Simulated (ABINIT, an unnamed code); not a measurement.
## SnS2 (Berndtite-2T): one start, several treatments of the self-energy

Wanted: the gap of SnS2 (Berndtite-2T) under several approximations, with cost.

Calculated with ABINIT 10.8.3; PBEsol and many-body steps on it, plane waves.

This is a report of a sequence of runs, with most program output left out.

The database entry behind the starting cell differs from later determinations by our own check (c about 0.5 % short), so it need not match the best structure at ambient conditions.

## Step 1: Starting point

It takes space group P-3m1 (No. 164, trigonal). Conventional cell: a = 3.639 Å, b = 3.639 Å, c = 5.868 Å, α = 90.00°, β = 90.00°, γ = 120.00°. Nearest to Sn lie 6 S at 2.56 Å. Nearest to S lie 3 Sn at 2.56 Å. Farther neighbours and most contacts between anions are not listed.

The cell and positions come from the Crystallography Open Database and are kept as given unless a step says otherwise.

## Step 2: Empty states on the mesh, 3×3×2 mesh, 237 bands

This step: ABINIT 10.8.3; DFT, PBEsol, plane waves, norm-conserving pseudopotentials.

The sums over transitions need many empty states on a uniform mesh; this step solves for them.

File run.abi:

```
acell 3*1.0 Angstrom
rprim 
  3.639000000016 -0.000000000004 0.000000000000
  -1.819500000005 3.151466444388 0.000000000000
  0.000000000000 0.000000000000 5.868000000000
ntypat 2
znucl 50 16
natom 3
typat 1 2 2
xred 
  0.000000000000 0.000000000000 0.000000000000
  0.333333333333 0.666666666667 0.250000000000
  0.666666666667 0.333333333333 0.750000000000
pp_dirpath "pseudos"
pseudos "Sn.upf, S.upf"
ecut 38
ngkpt 3 3 2
nshiftk 1
shiftk 0 0 0
kptopt 1
chksymbreak 0
iscf -2
irdden 1
istwfk *1
nband 237
nbdbuf 20
tolwfr 1e-09
nstep 60
prtvol 0
indata_prefix "in"
outdata_prefix "out"
tmpdata_prefix "tmp"
```

Launch:

```console
$ OMP_NUM_THREADS=1 mpirun -n 4 abinit run.abi > log
```

Run time: 1.9 min. Hardware: 4 MPI ranks of Arm Neoverse V1, shared host; peak memory 0.44 GiB.

This step gave:

| Item | Value |
| --- | --- |
| gap | 1.819 eV |
| k of the valence top | 0, 0, 0 |
| k of the conduction bottom | 0.3333, 0, 0.5 |
| least direct gap | 1.859 eV |
| k points computed | 6 |
| lowest point of the top converged band, above the valence top | 109.3558 eV |

On this mesh the gap is 1.819 eV.

The density comes from a self-consistent run that is not shown.

## Step 3: Screening, 3×3×2 mesh, 98 bands, screening to 141.5 eV

The RPA dielectric matrix is built and inverted for each q.

This step: RPA screening on PBEsol, plane waves, norm-conserving pseudopotentials.

run.abi: that of step 2 with these lines changed.

```diff
@@ -21,10 +21,11 @@
 chksymbreak 0
-iscf -2
-irdden 1
 istwfk *1
-nband 237
-nbdbuf 20
-tolwfr 1e-09
-nstep 60
-prtvol 0
+occopt 1
+irdwfk 1
+optdriver 3
+nband 98
+ecuteps 5.2
+inclvkb 2
+awtr 1
+symchi 1
 indata_prefix "in"
```

Elapsed: 20 s, on 4 MPI ranks; peak memory 0.77 GiB; 80 s of CPU time.

This step gave:

| Property | Result |
| --- | --- |
| ε∞ with local fields, on this mesh, along the program's q direction | 11.86 |
| the same without local fields | 13.77 |
| plasma frequency | 26.39 eV |
| plane waves in the screening matrix | 263 |

Local fields lower ε∞ by 14 %. On a Γ-centred mesh this coarse the value itself is usually too large, while a short band sum pulls it down.

## Step 4: G0W0, Godby-Needs plasmon pole

The self-energy is evaluated for the states that the input lists, and the levels follow from it, in one-shot runs by the linearised quasiparticle equation.

This step: G0W0 on PBEsol, plane waves, norm-conserving pseudopotentials.

run.abi: that of step 3 with these lines changed.

```diff
@@ -24,8 +24,17 @@
 irdwfk 1
-optdriver 3
+optdriver 4
 nband 98
+gwcalctyp 0
+ecutsigx 38
+symsigma 1
+nkptgw 2
+kptgw 
+  0.0000000000 0.0000000000 0.0000000000
+  0.3333333333 0.0000000000 0.5000000000
+bdgw 
+  15 19
+  16 19
 ecuteps 5.2
-inclvkb 2
-awtr 1
-symchi 1
+irdscr 1
+ppmodel 1
 indata_prefix "in"
```

It took 9.9 s on 4 MPI ranks; peak memory 0.7 GiB; 40 s of CPU time.

This step gave:

```yaml
g0w0_gap_on_the_points_computed: 2.801 eV
starting_gap_on_the_mesh: 1.819 eV
k_of_the_valence_top: 0, 0, 0
k_of_the_conduction_bottom: 0.3333, 0, 0.5
z_at_the_valence_top: 0.77
z_at_the_conduction_bottom: 0.795
least_direct_g0w0_gap_on_the_computed_points: 2.864 eV
```

The gap on the mesh goes from 1.82 eV to 2.80 eV, a correction of +0.98 eV.

## Step 5: G0W0, von der Linden-Horsch plasmon pole

run.abi: that of step 4 with these lines changed.

```diff
@@ -38,3 +38,3 @@
 irdscr 1
-ppmodel 1
+ppmodel 3
 indata_prefix "in"
```

Run time: 5.8 s. Hardware: 4 MPI ranks; peak memory 0.58 GiB.

This step gave:

* G0W0 gap on the points computed: 2.896 eV
* starting gap on the mesh: 1.819 eV
* k of the valence top: 0, 0, 0
* k of the conduction bottom: 0.3333, 0, 0.5
* Z at the valence top: 0.821
* Z at the conduction bottom: 0.842
* least direct G0W0 gap on the computed points: 2.965 eV

Against G0W0 in ABINIT (3×3×2 mesh, 98 bands, screening to 141.5 eV, Godby-Needs plasmon pole), the gap moves by +0.095 eV.

## Step 6: G0W0, Hybertsen-Louie plasmon pole

run.abi: that of step 5 with these lines changed.

```diff
@@ -38,3 +38,3 @@
 irdscr 1
-ppmodel 3
+ppmodel 2
 indata_prefix "in"
```

Wall time 9.7 s (4 MPI ranks); peak memory 0.68 GiB; 39 s of CPU time.

This step gave:

```yaml
g0w0_gap_on_the_points_computed: 2.773 eV
starting_gap_on_the_mesh: 1.819 eV
k_of_the_valence_top: 0, 0, 0
k_of_the_conduction_bottom: 0.3333, 0, 0.5
least_direct_g0w0_gap_on_the_computed_points: 2.865 eV
```

Against G0W0 in ABINIT (3×3×2 mesh, 98 bands, screening to 141.5 eV, Godby-Needs plasmon pole), the gap moves by −0.028 eV.

## Step 7: One-shot Hartree-Fock

This step: one-shot Hartree-Fock on PBEsol, plane waves, norm-conserving pseudopotentials.

run.abi: that of step 6 with these lines changed.

```diff
@@ -25,4 +25,4 @@
 optdriver 4
-nband 98
-gwcalctyp 0
+nband 21
+gwcalctyp 5
 ecutsigx 38
@@ -36,5 +36,4 @@
   16 19
-ecuteps 5.2
-irdscr 1
-ppmodel 2
+ixc_sigma 40
+fftgw 31
 indata_prefix "in"
```

Run time: 3.1 s. Hardware: 4 MPI ranks; peak memory 0.3 GiB.

Numbers from this step:

* quasiparticle gap on the points computed: 8.448 eV
* starting gap on the mesh: 1.819 eV
* k of the valence top: 0, 0, 0
* k of the conduction bottom: 0.3333, 0, 0.5
* least direct quasiparticle gap on the computed points: 8.801 eV

Against G0W0 in ABINIT (3×3×2 mesh, 98 bands, screening to 141.5 eV, Godby-Needs plasmon pole), the gap moves by +5.647 eV.

## Step 8: The runs together

Times are wall times on 4 MPI ranks of Arm Neoverse V1, shared host, good to a factor of about two. A run's time includes the screening step that it read.

```csv
run,mesh,bands,screening cutoff (eV),DFT gap (eV),gap on the mesh (eV),direct (eV),ε∞ used,time
"G0W0, Godby-Needs plasmon pole",3×3×2,98,141.5,1.819,2.801,2.864,11.86,30 s
"G0W0, von der Linden-Horsch plasmon pole",3×3×2,98,141.5,1.819,2.896,2.965,11.86,26 s
"G0W0, Hybertsen-Louie plasmon pole",3×3×2,98,141.5,1.819,2.773,2.865,11.86,30 s
one-shot Hartree-Fock,3×3×2,-,-,1.819,8.448,8.801,-,3.1 s
```

## Step 9: What came out

| Property | Result |
| --- | --- |
| G0W0, Godby-Needs plasmon pole | 2.801 eV |
| G0W0, von der Linden-Horsch plasmon pole | 2.896 eV |
| G0W0, Hybertsen-Louie plasmon pole | 2.773 eV |
| one-shot Hartree-Fock | 8.448 eV |
| known limits | not at the basis limit; no spin-orbit coupling; coarse k mesh |

**Reading.** G0W0, von der Linden-Horsch plasmon pole: +0.095 eV against G0W0, Godby-Needs plasmon pole. G0W0, Hybertsen-Louie plasmon pole: −0.028 eV against G0W0, Godby-Needs plasmon pole. One-shot Hartree-Fock: +5.647 eV against G0W0, Godby-Needs plasmon pole. Bare exchange alone opens the gap to 8.45 eV; against G0W0, correlation takes back 5.65 eV. Bands and cutoff are finite, so the gap is not at the basis limit. The miss can reach some tenths of an eV and take either sign; the mesh is an error of its own. In the G0W0 runs levels were corrected at 2 k points alone, so a gap called «on the mesh» is the least over those, and an edge elsewhere would be missed. A denser mesh or path gives a starting gap of 1.32 eV: the GW mesh misses a band edge, so its gaps are not the fundamental one. The 3×3×2 mesh is coarse for this cell, which bears on the long-range parts of exchange and screening. The many-body steps are scalar-relativistic: spin-orbit coupling is not in them.

[Paths, hosts, dates, memory and timing lines, banners, echoed tables and standing remarks are left out of the program output.]

[Logs are printed without paths, hosts, clocks, repeated set-up lines and the standing remarks that a program may print on its own settings, such as how far it seeks lower states.]

[Runs of the session that timed out or met a known fault of the program may be left out.]

[Hosts, paths, dates, database ids (printed as entryN), source tags and the programs' standing remarks are cut or masked in the printed files.]

[G0W0 gaps are taken among the corrected bands and points alone; a level outside them can change the order at an edge.]

[Where the unnamed code stands beside ABINIT at settings called matched, ABINIT's density can come from a denser mesh and the files from another edition; pairs whose starting gaps differed by over 0.03 eV were left out, so agreement reads better than it is.]
